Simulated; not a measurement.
# H_i (antibonding, by N) in GaN (P6_3mc), charge −1, part 2 of 2

One charge state (−1) of a hydrogen interstitial in GaN (P6_3mc), run in a cell of 72 host atoms with 1 H put in.

Plane-wave PAW DFT, r2SCAN; relaxation and single points of a defect supercell at fixed charge in a uniform background.

So far: The structure; Relaxation, r2SCAN.

## 3. Single point on the relaxed structure

Level of this step: plane-wave PAW DFT, r2SCAN; single point of a charged defect supercell on the structure relaxed with r2SCAN; PAW set soft_1.

The relaxed structure is kept and the sampling changed to a 2×2×2 shifted mesh. This run also reports how far each state near the gap is spread.

The sampling is now a 2×2×2 shifted mesh.

qm1.point/input.yaml reads:

```yaml
crystal:
  checkpoint: "../qm1.relax.run"
  host: checkpoint
total_charge: -1
basis:
  ecutwfc: 500
  xc_grid: 2
hamiltonian:
  xc: r2scan
  pseudopotentials: { kind: paw, paw: { folder: soft_1 } }
kpoints:
  mp_grid: { grid: [2, 2, 2], shift: [0.5, 0.5, 0.5] }
scf:
  occupations: { method: fermi_dirac, width: 0.01 }
  max_iter: 60
output:
  forces: true
  eigenvalues: true
  charged_corrections:
    epsilon: [5.83, 5.83, 6.02]
    static_epsilon: [10.1, 10.1, 11.19]
    defect_position: [0.614274, 0.561881, 0.405413]
  eigenstates: { localisation: true }
  populations: true
  band_densities: [{ bands: [v1, v1] }, { bands: [c1, c1] }]
  write_density: true
  write_potential: true
  volumetric_format: npy
  elf: true
checkpoint:
  read: "../qm1.relax.run"
  write: "../qm1.point.run"
  compress: false
  write_wavefunctions: false
  write_every: 100000
```

Launch:

```bash
$ dft run input.yaml --threads 8 --pin off --max-ram 15073MiB --backend cpu --events-out ev --progress --plain --runs-dir out
```

Numbers of over 12 decimals in the logs are rounded to 6 here.

What it wrote:

```text
[...]
crystal.checkpoint: the structure is that of <dir>, a `relax` run, at its step 14: its result, under r2scan at a charge of -1 e; 73 atoms read, 0 with a starting moment; crystal.structure_sha256 for this input is
[...]
Crystal: 73 atoms, lattice volume = 856.248 Å³
Basis set: ecut = 500 eV, 21801 PW (Γ), exchange–correlation on 144×144×160 points (8 copies of the dense FFT grid, shifted against one another)
Bands: 398, of which v1, the nominal top of the filled ones, is band 325 counted from 1 (324 counted from 0)
Symmetry: 1 space group operations
[...]
k-points: 4 of 8 (time reversal used)
[...]
SCF iter   8: F=-150350.557995 eV  HF=-150350.557995 eV  |F-HF|=7.28e-10  |Δ(HF+E_count)|=   1.61e-8  Δρ=1.95e-6  dr2=1.92e-8  dr2_τ=7.65e-10  ethr=1.54e-11  ⟨swp⟩=9.2  Hψ=11146  notcnv=0
SCF 1 converged in 8 iterations: F = -150350.557995 eV  dr2 = 1.92e-8
[...]
SCF converged after 8 iterations
Free energy (F): -150350.557995 eV
[...]
Internal energy: -150350.557995 eV  (E = F + TS)
E sigma→0 (E₀):  -150350.557995 eV
Fermi energy:    11.498305 eV
[...]
--- Forces (eV/Å), atoms counted from 1 ---
  atom   1  Ga    -0.01228058     0.00578407    -0.07729992
  atom   2  Ga    -0.06087107     0.01912635     0.02980977
  [... 30 atoms left out ...]
  atom  33  Ga    -0.01249512     0.02905408    -0.05234677
  atom  34  Ga    -0.05555740     0.09536381     0.00164627
  atom  35  N     -0.04756800    -0.19241998     0.05704342
  atom  36  N     -0.01204820    -0.00055179    -0.02484245
  [... 6 atoms left out ...]
  atom  43  N     -0.01563826     0.02092730     0.01546351
  [... 14 atoms left out ...]
  atom  58  Ga     0.12943968     0.15682048     0.01073817
  [... 1 atom left out ...]
  atom  60  N     -0.00722746    -0.01586326    -0.02022202
  [... 5 atoms left out ...]
  atom  66  Ga    -0.00585183    -0.00538706     0.01393475
  atom  67  N     -0.03981116     0.01782676    -0.05856002
  [... 5 atoms left out ...]
  atom  73  H      0.04042883     0.02011332     0.03940481
  max |Σ_I F_I| component: 4.53e-3 eV/Å
[...]
F Makov-Payne    = n/a  (the rows are of the electrons' constant alone; dft place-levels tells what screens the charge)
[...]
--- Band table (eV) ---
[...]
[... further k-points left out ...]
--- Löwdin populations: 73 sites ---
  site symbol       q [e]
     0     Ga     12.1707
     1     Ga     12.1736
  [... 30 atoms left out ...]
    32     Ga     12.1572
    33     Ga     12.2048
    34      N      5.7463
    35      N      5.8181
  [... 6 atoms left out ...]
    42      N      5.8195
  [... 14 atoms left out ...]
    57     Ga     12.2158
  [... 1 atom left out ...]
    59      N      5.8179
  [... 5 atoms left out ...]
    65     Ga     12.1861
    66      N      5.8186
  [... 5 atoms left out ...]
    72      H      0.7681
  spilling = 0.001778 (of n_electrons = 650.000000)
--- Band densities, each state counted as filled ---
  window                                       electrons  max residual (eV)  cut levels
  bands: [v1, v1]                               2.000000             3.2e-9           0
  bands: [c1, c1]                               2.000000             1.3e-4           0
```

Run time: 2 min. Hardware: 8 threads of Arm Neoverse V1, shared host; peak memory 7.7 GiB; 16 min of CPU time.

Under r2SCAN at a 2×2×2 shifted mesh the largest force component on this structure is 0.29 eV/Å, so it isn't at rest in these settings.

From eigenstates.tsv, first k-point; energies on the run's zero. The participation number counts the atoms that a state is spread over, of 73; bands count from 0.

```
spin  band  energy (eV)  occupation  participation  largest share on  share
both   319        8.256        2.00           43.7               N43   0.04
both   320        8.312        2.00           34.5               N67   0.09
both   321        8.347        2.00           38.6               N60   0.07
both   322        8.503        2.00           44.4               N67   0.05
both   323        8.595        2.00           36.0               N43   0.08
both   324       11.029        2.00            6.8              Ga26   0.34
both   325       12.461        0.00           68.6              Ga26   0.02
both   326       13.060        0.00           55.3              Ga34   0.04
both   327       13.277        0.00           63.6               N28   0.03
both   328       13.495        0.00           61.6              Ga58   0.03
both   329       13.605        0.00           61.7               N12   0.03
```

Under r2SCAN at the first k-point of a 2×2×2 shifted mesh, the highest filled state is spread over 7 of 73 atoms, and the lowest empty one, 1.43 eV above it, is spread over 69 of 73 atoms.

Valence electrons by atom (Löwdin), nearest atoms first, with the excess over far atoms of the same element, which can also hold differences between inequivalent host sites (the log counts sites from 0):

```
atom  distance from the centre (Å)  electrons  excess
 N35                          0.21      5.746  -0.069
 H73                          0.87      0.768       -
Ga58                          1.90     12.216   0.043
Ga34                          1.91     12.205   0.032
Ga33                          2.06     12.157  -0.016
 N67                          2.51      5.819   0.004
 N43                          2.52      5.819   0.005
 N60                          2.88      5.818   0.003
```

Smooth density of the highest filled band in the ac plane at fractional y = 0.562, through the centre, with atoms of Ga and N within 0.45 Å of it.

Ten even steps from '_' (0.000 Å⁻³) to '@' (0.073 Å⁻³), each cell a mean:
```
______________________________________________________
______________________________________________________
______________________________________________________
______________________________________________________
______________________________________________________
______________________________________________________
______________________..__________________....________
______________________..--::__________..==--__________
______________________..::..____________::--__________
______________________________________________________
______________________________________________________
______________________....______________..::__________
________________________..____::==--..____..__________
____________________________..++@@%%--________________
______________________________........________________
______________________________________________________
______________________________________________________
______________________________________________________
______________________________________________________
______________________________________________________
______________________________________________________
______________________________________________________
______________________________________________________
______________________________________________________
```
Columns run along a (9.7 Å), rows up along c (10.5 Å). Atoms in or near the plane, at fractional coordinates: Ga at (0.11, 0.50), N at (0.11, 0.19), Ga at (0.11, 0.00), N at (0.11, 0.69), Ga at (0.44, 0.50), N at (0.60, 0.40), N at (0.44, 0.18), Ga at (0.44, 0.00), N at (0.44, 0.69), Ga at (0.77, 0.50), N at (0.78, 0.18), Ga at (0.78, 0.00), N at (0.78, 0.69).

Smooth density of the lowest empty band in the ac plane at fractional y = 0.562, through the centre, with atoms of Ga and N within 0.45 Å of it.

Ten even steps from '0' (-0.93 × 1e-2 Å⁻³) to '9' (3.18 × 1e-2 Å⁻³), each cell a mean:
```
222122222222122222222122222
222322222223322222223332222
222222222222222222222222222
222222222222222222222222222
222222232222222233222222233
222322232223322233223332233
236852222238952222235963222
237962222237742222235973222
224532222223322222223432222
222222222222222222222222222
232223222232222222222233222
221022222222122222222123222
222122222222222233222222222
222222222222222346322222222
222222222222222345322222222
222222222222222233222222222
222222233222222222222222333
222322233222222222222222233
236752222234432222224542222
237962222249852222235983222
224532222235532222224642222
222222222222222222222222222
232233222222222222222222222
231023222221022222221023222
```
Columns run along a (9.7 Å), rows up along c (10.5 Å). Atoms in or near the plane, at fractional coordinates: Ga at (0.11, 0.50), N at (0.11, 0.19), Ga at (0.11, 0.00), N at (0.11, 0.69), Ga at (0.44, 0.50), N at (0.60, 0.40), N at (0.44, 0.18), Ga at (0.44, 0.00), N at (0.44, 0.69), Ga at (0.77, 0.50), N at (0.78, 0.18), Ga at (0.78, 0.00), N at (0.78, 0.69).

ELF in the ac plane at fractional y = 0.562, through the centre, with atoms of Ga and N within 0.45 Å of it. It is the smooth field of the valence electrons, not physical close to the nuclei.

Values, 13 rows by 16 columns, each cell a mean:
```
0.28 0.12 0.12 0.30 0.54 0.37 0.14 0.10 0.22 0.50 0.49 0.20 0.09 0.15 0.39 0.54
0.18 0.09 0.10 0.20 0.35 0.25 0.11 0.10 0.15 0.32 0.31 0.14 0.10 0.12 0.26 0.34
0.20 0.34 0.34 0.20 0.15 0.17 0.31 0.36 0.25 0.15 0.15 0.26 0.37 0.31 0.17 0.15
0.59 0.64 0.65 0.57 0.19 0.41 0.72 0.57 0.71 0.26 0.26 0.71 0.55 0.73 0.40 0.18
0.54 0.68 0.69 0.53 0.12 0.36 0.71 0.65 0.66 0.20 0.21 0.66 0.65 0.71 0.35 0.11
0.20 0.26 0.26 0.19 0.09 0.15 0.25 0.25 0.24 0.10 0.11 0.23 0.24 0.25 0.15 0.09
0.22 0.06 0.06 0.25 0.44 0.30 0.10 0.05 0.22 0.55 0.54 0.20 0.03 0.11 0.32 0.44
0.28 0.16 0.16 0.30 0.51 0.38 0.17 0.17 0.54 0.61 0.65 0.51 0.16 0.17 0.39 0.50
0.12 0.10 0.10 0.12 0.21 0.15 0.08 0.08 0.27 0.56 0.56 0.26 0.08 0.09 0.16 0.21
0.41 0.65 0.65 0.40 0.18 0.28 0.59 0.61 0.38 0.18 0.17 0.39 0.61 0.59 0.28 0.17
0.63 0.56 0.57 0.62 0.17 0.48 0.67 0.45 0.72 0.26 0.26 0.73 0.44 0.69 0.48 0.16
0.34 0.58 0.58 0.33 0.07 0.28 0.60 0.62 0.46 0.13 0.13 0.46 0.62 0.60 0.27 0.06
0.18 0.09 0.09 0.19 0.23 0.19 0.13 0.08 0.17 0.23 0.22 0.17 0.08 0.13 0.20 0.23
```
Columns run along a (9.7 Å), rows up along c (10.5 Å). Atoms in or near the plane, at fractional coordinates: Ga at (0.11, 0.50), N at (0.11, 0.19), Ga at (0.11, 0.00), N at (0.11, 0.69), Ga at (0.44, 0.50), N at (0.60, 0.40), N at (0.44, 0.18), Ga at (0.44, 0.00), N at (0.44, 0.69), Ga at (0.77, 0.50), N at (0.78, 0.18), Ga at (0.78, 0.00), N at (0.78, 0.69).

From the caveats of place-levels on the r2SCAN run of this state at a 2×2×2 shifted mesh, each cut to its opening words:

- charge −1: a band-filling correction moves a carrier to the host's band edge, which changes its energy by -0.278 eV
- charge −1: its displacements don't fall off away from the defect: farther atoms stand 0.022 Å off the host's places

## 4. What came out

| Property | Result |
| --- | --- |
| charge | −1 |
| total moment | none, the run has no spin polarisation |
| energy gained in the first finished relaxation of this state as set up | 3.18 eV, from the start as set up |
| largest displacement from the places given at the start | 0.88 Å |
| neighbours of H73 | N 1.03, N 2.14, N 2.17, Ga 2.21, Ga 2.27, Ga 2.30, Ga 2.32, Ga 2.34 Å |
| highest filled state at the first k-point | spread over 7 of 73 atoms |
| lowest empty state at the first k-point | 1.43 eV above it, spread over 69 of 73 atoms |

At charge −1 the cell relaxes by 3.18 eV from its start (a figure that depends in part on that start) in its first finished relaxation; after the last one (r2SCAN) atoms stand up to 0.88 Å from the places given at the start; at the first k-point the highest filled state is spread over 7 of 73 atoms and the lowest empty one lies 1.43 eV above it. place-levels (r2SCAN) holds charge −1 at 0 μB, and puts (0/−1) at 2.82 eV (with band filling) (no change of the lowest state) above the valence top, with a gap of 2.04 eV. The energy fell by 3.183 eV from the randomly displaced start; against the sites as typed, N35 ends farthest off, by 0.88 Å, once the mean shift is taken out. H73 ends 0.87 Å from where it was put, so the defect's name tells the start alone. Against a neutral run at the same places, place-levels reads the difference in charge as narrow (1.43 Å where it is widest against the cell, wide from 1.45 Å); the carrier so read can be that of either run. Under r2SCAN at a 2×2×2 shifted mesh, the place-levels run that reads this state adds a band-filling term of -0.28 eV, which it does where it finds carriers beyond a band edge of the host. Limits: r2SCAN makes the gap too small and tends to spread out bound carriers; force components of up to 0.29 eV/Å remain in a run at the final settings.

[Logs are printed without paths, hosts, clocks, repeated set-up lines and the standing remarks that a program may print on its own settings, such as how far it seeks lower states.]

[Hosts, paths, dates, database ids (printed as entryN), source tags and the programs' standing remarks are cut or masked in the printed files.]

[A defect's name tells the site on which it was built; relaxed atoms can leave that site.]

[For some hosts the program warned that the k-mesh of the response run may be too coarse for force constants and the static dielectric constant; such warnings are not shown here.]
